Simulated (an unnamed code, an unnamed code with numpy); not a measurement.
# Band extrema and thermoelectric coefficients of Ga2O3, part 4 of 5

Aim: where do the bands of Ga2O3 have their extrema, how heavy are electrons and holes, and what Seebeck coefficient follows?

unnamed code; DFT PBEsol, scalar-relativistic, plane waves, PAW; PAW set soft_1.

So far. Step 5 (Band mesh and path): On this path the gap is indirect, 1.49 eV, with the valence top between Σ0 and Γ and the conduction bottom at Γ. The least direct gap is 1.53 eV. Step 8 (Effective masses): The refined gap is 1.482 eV, 6 meV under the value on the ground-state mesh, which misses an extremum.

**9. Transport from the interpolated bands (continued)**

Rigid bands, constant relaxation time; rows that the mesh does not resolve are left out. Transport, by row:

```
T (K)  doping (cm^-3, + holes)  mu - E_VBM (eV)  S x (uV/K)  S y (uV/K)  S z (uV/K)  sigma/tau x (1/(Ω m s))  sigma/tau y (1/(Ω m s))  sigma/tau z (1/(Ω m s))  kappa_e/tau x (W/(m K s))  kappa_e/tau y (W/(m K s))  kappa_e/tau z (W/(m K s))  S² sigma/tau x (W/(m K² s))  S² sigma/tau y (W/(m K² s))  S² sigma/tau z (W/(m K² s))  R_H, B along z (cm³/C)  Lorenz number (1e-8 V²/K²)  conductivity mass (m_e)  minority/majority carriers  mean S with tau ~ 1/DOS (uV/K)
  300                 -1.00e21            2.711       -12.7        -8.4        -7.8                  7.48e19                  6.38e19                  6.78e19                    5.56e14                    4.65e14                    5.25e14                      1.20e10                       4.46e9                       4.12e9                -0.00622                         2.5                     0.41                    4.20e-47                            -1.5
  300                 -3.00e20            2.155       -19.8       -16.5       -17.9                  3.04e19                  2.64e19                  2.51e19                    2.15e14                    1.93e14                    1.76e14                      1.19e10                       7.16e9                       8.03e9                 -0.0207                        2.38                     0.31                    3.00e-37                            -5.3
  300                 -1.00e20            1.854       -28.5       -29.6       -23.7                  1.19e19                  1.06e19                  1.10e19                    8.96e13                    7.68e13                    7.92e13                       9.62e9                       9.30e9                       6.18e9                  -0.063                        2.45                    0.253                    1.00e-31                           -10.4
  300                  1.00e17           0.1884       820.4       842.5       828.4                  1.13e15                  5.99e14                  4.35e15                     6.30e9                     3.40e9                    2.26e10                       7.62e8                       4.25e8                       2.99e9                    53.4                        1.77                     1.39                    3.50e-21                           768.1
  300                  1.00e18           0.1288       622.1       644.1         630                  1.13e16                  5.99e15                  4.35e16                    6.30e10                    3.40e10                    2.26e11                       4.38e9                       2.48e9                      1.73e10                    5.34                        1.77                     1.39                    3.40e-23                           569.8
  300                  3.00e18           0.1003       527.6       549.6       535.5                  3.39e16                  1.80e16                  1.30e17                    1.89e11                    1.02e11                    6.79e11                       9.44e9                       5.43e9                      3.74e10                    1.78                        1.77                     1.39                    3.80e-24                           475.4
  300                  1.00e19           0.0687       424.5       446.4       432.3                  1.13e17                  5.99e16                  4.34e17                    6.30e11                    3.41e11                    2.26e12                      2.03e10                      1.19e10                      8.12e10                   0.532                        1.78                     1.39                    3.40e-25                           372.4
  300                  3.00e19            0.039       331.7       353.1         339                  3.34e17                  1.80e17                  1.30e18                    1.89e12                    1.02e12                    6.79e12                      3.68e10                      2.24e10                      1.49e11                   0.176                        1.79                      1.4                    3.60e-26                             280
  300                  1.00e20           0.0035       234.4       254.1         240                  1.08e18                  5.97e17                  4.24e18                    6.34e12                    3.42e12                    2.26e13                      5.92e10                      3.86e10                      2.44e11                  0.0514                        1.82                     1.43                    2.70e-27                           183.7
  300                  3.00e20          -0.0364       156.6       170.5       156.5                  2.99e18                  1.78e18                  1.21e19                    1.91e13                    1.03e13                    6.77e13                      7.32e10                      5.17e10                      2.97e11                  0.0158                        1.91                      1.5                    1.90e-28                           106.6
  300                  1.00e21          -0.1013        97.8        91.9        83.8                  8.69e18                  5.62e18                  3.44e19                    6.16e13                    3.39e13                    2.21e14                      8.31e10                      4.75e10                      2.42e11                 0.00336                        2.16                     1.73                    4.70e-30                            41.2
  600                 -3.00e20             2.15       -33.7       -33.1         -33                  2.99e19                  2.62e19                  2.47e19                    4.29e14                    3.76e14                    3.61e14                      3.40e10                      2.87e10                      2.68e10                 -0.0208                         2.4                    0.314                    1.30e-18                           -10.5
  600                 -1.00e20            1.846       -59.3       -59.5       -52.6                  1.19e19                  1.05e19                  1.08e19                    1.66e14                    1.46e14                    1.49e14                      4.19e10                      3.72e10                      2.97e10                 -0.0626                        2.32                    0.255                    1.40e-15                           -22.7
  600                 -3.00e19             1.65      -109.3      -110.5      -103.2                  4.07e18                  3.55e18                  3.99e18                    5.23e13                    4.57e13                    4.96e13                      4.86e10                      4.33e10                      4.26e10                  -0.209                        2.12                    0.218                    2.10e-13                           -66.8
  600                 -3.00e18            1.459      -272.1      -273.4      -267.2                  4.44e17                  3.83e17                  4.54e17                    5.06e12                    4.40e12                    4.93e12                      3.29e10                      2.86e10                      3.24e10                   -2.09                        1.87                    0.198                    8.40e-11                          -220.9
  600                 -1.00e18            1.396      -363.5      -364.8      -358.7                  1.49e17                  1.29e17                  1.53e17                    1.67e12                    1.45e12                    1.63e12                      1.97e10                      1.71e10                      1.97e10                   -6.27                        1.84                    0.196                    8.50e-10                          -311.1
  600                 -1.00e17            1.275      -560.4      -561.7      -555.6                  1.50e16                  1.29e16                  1.54e16                    1.67e11                    1.45e11                    1.63e11                       4.70e9                       4.07e9                       4.75e9                   -62.7                        1.83                    0.195                     8.90e-8                          -507.3
  600                  1.00e17           0.4354       934.7       932.9         924                  9.21e14                  5.33e14                  3.50e15                    1.06e10                     5.11e9                    3.50e10                       8.04e8                       4.64e8                       2.99e9                    36.3                        1.71                     1.71                     9.00e-8                           861.9
  600                  1.00e18           0.3163       736.3       734.5       725.6                  9.20e15                  5.33e15                  3.50e16                    1.06e11                    5.11e10                    3.50e11                       4.99e9                       2.87e9                      1.84e10                    3.63                        1.71                     1.71                    9.00e-10                           663.7
  600                  3.00e18           0.2594       641.7       639.8         631                  2.76e16                  1.60e16                  1.05e17                    3.18e11                    1.53e11                    1.05e12                      1.14e10                       6.54e9                      4.17e10                    1.21                        1.71                     1.71                    1.00e-10                           569.1
  600                  1.00e19           0.1969       538.2       536.2       527.4                  9.19e16                  5.32e16                  3.49e17                    1.06e12                    5.11e11                    3.50e12                      2.66e10                      1.53e10                      9.71e10                   0.361                        1.71                     1.71                    8.90e-12                           465.6
  600                  3.00e19           0.1394       444.3       441.9       433.3                  2.75e17                  1.60e17                  1.04e18                    3.17e12                    1.53e12                    1.05e13                      5.43e10                      3.11e10                      1.96e11                   0.119                        1.71                     1.72                    9.80e-13                           371.6
  600                  1.00e20           0.0746       343.1       339.4       331.3                  9.06e17                  5.28e17                  3.44e18                    1.05e13                    5.09e12                    3.49e13                      1.07e11                      6.09e10                      3.77e11                  0.0345                        1.73                     1.74                    8.40e-14                           270.2
  600                  3.00e20           0.0108       255.1       248.1       241.5                  2.65e18                  1.56e18                  9.98e18                    3.10e13                    1.52e13                    1.04e14                      1.72e11                      9.58e10                      5.82e11                  0.0104                        1.77                     1.79                    8.10e-15                           181.8
  600                  1.00e21          -0.0734       169.6       154.8       153.1                  8.29e18                  4.83e18                  3.00e19                    9.74e13                    4.96e13                    3.35e14                      2.38e11                      1.16e11                      7.03e11                 0.00197                        1.86                     1.96                    4.80e-16                            96.7
  900                 -3.00e20            2.141       -50.1       -49.2       -49.9                  2.96e19                  2.60e19                  2.46e19                    6.22e14                    5.43e14                    5.38e14                      7.43e10                      6.30e10                      6.12e10                 -0.0209                        2.36                    0.316                    3.20e-12                           -16.5
  900                 -1.00e20            1.832       -87.1       -87.3       -79.2                  1.17e19                  1.03e19                  1.05e19                    2.34e14                    2.05e14                    2.09e14                      8.87e10                      7.84e10                      6.56e10                 -0.0628                        2.22                     0.26                    5.20e-10                           -39.1
  900                 -3.00e19            1.625      -151.7      -152.9      -143.5                  3.92e18                  3.43e18                  3.77e18                    7.25e13                    6.33e13                    6.64e13                      9.03e10                      8.02e10                      7.76e10                   -0.21                        2.02                    0.228                     2.50e-8                           -98.4
  900                 -1.00e19            1.499      -230.6      -231.9      -222.8                  1.37e18                  1.19e18                  1.35e18                    2.40e13                    2.10e13                    2.23e13                      7.29e10                      6.41e10                      6.70e10                   -0.63                        1.91                    0.216                     3.80e-7                          -174.4
  900                 -3.00e18             1.39        -328      -329.4      -320.5                  4.19e17                  3.64e17                  4.17e17                    7.16e12                    6.24e12                    6.67e12                      4.51e10                      3.95e10                      4.28e10                    -2.1                        1.86                    0.211                     5.20e-6                          -270.4
  900                 -1.00e18              1.3      -420.7      -422.2      -413.3                  1.40e17                  1.22e17                  1.40e17                    2.38e12                    2.08e12                    2.22e12                      2.49e10                      2.17e10                      2.39e10                    -6.3                        1.84                     0.21                     5.00e-5                          -362.7
  900                 -1.00e17            1.119      -617.3      -618.9      -608.4                  1.42e16                  1.23e16                  1.42e16                    2.54e11                    2.17e11                    2.77e11                       5.40e9                       4.70e9                       5.24e9                   -62.7                        2.05                    0.209                       0.005                          -559.6
  900                  1.00e17           0.7093       825.9       733.4       933.1                  8.69e14                  5.08e14                  2.92e15                    2.67e11                    2.15e11                    3.05e11                       5.93e8                       2.73e8                       2.55e9                    -110                        20.3                     1.97                      0.0051                          -616.4
  900                  1.00e18           0.5311       796.7       784.5       784.8                  7.94e15                  4.44e15                  2.84e16                    1.46e11                    8.30e10                    4.26e11                       5.04e9                       2.73e9                      1.75e10                    1.73                        1.79                     2.07                     5.10e-5                           648.8
  900                  3.00e18           0.4458       703.7       692.4       690.6                  2.38e16                  1.33e16                  8.52e16                    3.63e11                    1.85e11                    1.21e12                      1.18e10                       6.38e9                      4.06e10                   0.624                         1.6                     2.07                     5.70e-6                           618.4
  900                  1.00e19           0.3523       600.3         589         587                  7.93e16                  4.43e16                  2.84e17                    1.18e12                    5.93e11                    3.99e12                      2.86e10                      1.54e10                      9.77e10                   0.188                        1.57                     2.08                     5.10e-7                             522
  900                  3.00e19           0.2666       505.9       494.6       492.6                  2.38e17                  1.33e17                  8.49e17                    3.53e12                    1.77e12                    1.20e13                      6.08e10                      3.25e10                      2.06e11                  0.0618                        1.57                     2.08                     5.60e-8                           428.1
  900                  1.00e20           0.1715       403.2       391.5       389.8                  7.87e17                  4.40e17                  2.81e18                    1.17e13                    5.89e12                    3.97e13                      1.28e11                      6.74e10                      4.26e11                  0.0176                        1.58                      2.1                     5.00e-9                           325.6
  900                  3.00e20           0.0816       311.4       298.8       297.9                  2.33e18                  1.30e18                  8.23e18                    3.46e13                    1.76e13                    1.18e14                      2.26e11                      1.16e11                      7.30e11                 0.00495                        1.59                     2.14                    5.20e-10                             234
  900                  1.00e21          -0.0273       215.8       201.4       202.9                  7.41e18                  4.05e18                  2.55e19                    1.10e14                    5.73e13                    3.77e14                      3.45e11                      1.64e11                      1.05e12                 5.71e-4                        1.64                     2.29                    3.80e-11                           140.3
```

(Continued in part 5 of 5.)

Source: calculation with the unnamed code with numpy.

Wall times in the study that this comes from, which may hold more runs than are used here (unnamed code, PBEsol, Ga2O3, 10 atoms, cutoff 600 eV), all on 8 threads of Arm Neoverse V1, shared host:

| run | k-mesh | dense mesh | runs | wall time |
| --- | --- | --- | --- | --- |
| SCF | 6×6×4 | – | 1 | 3.4 s |
| cell relaxation | 8×8×4 | – | 2 | 19 to 40 s each |
| SCF, dense-mesh levels and bands, from a saved state | 8×8×4 | 12×12×6 | 1 | 16 s |
| SCF and states at listed k-points, from a saved state | 8×8×4 | – | 3 | 5.6 to 11 s each |

Each time is that of one step. Some steps read the files of earlier runs, which need not all be listed here.

[Launcher and loader lines and one remark on files are left out of these logs.]

[Logs are printed without paths, hosts, clocks, repeated set-up lines and the standing remarks that a program may print on its own settings, such as how far it seeks lower states.]

[Hosts, paths, dates, database ids (printed as entryN), source tags and the programs' standing remarks are cut or masked in the printed files.]
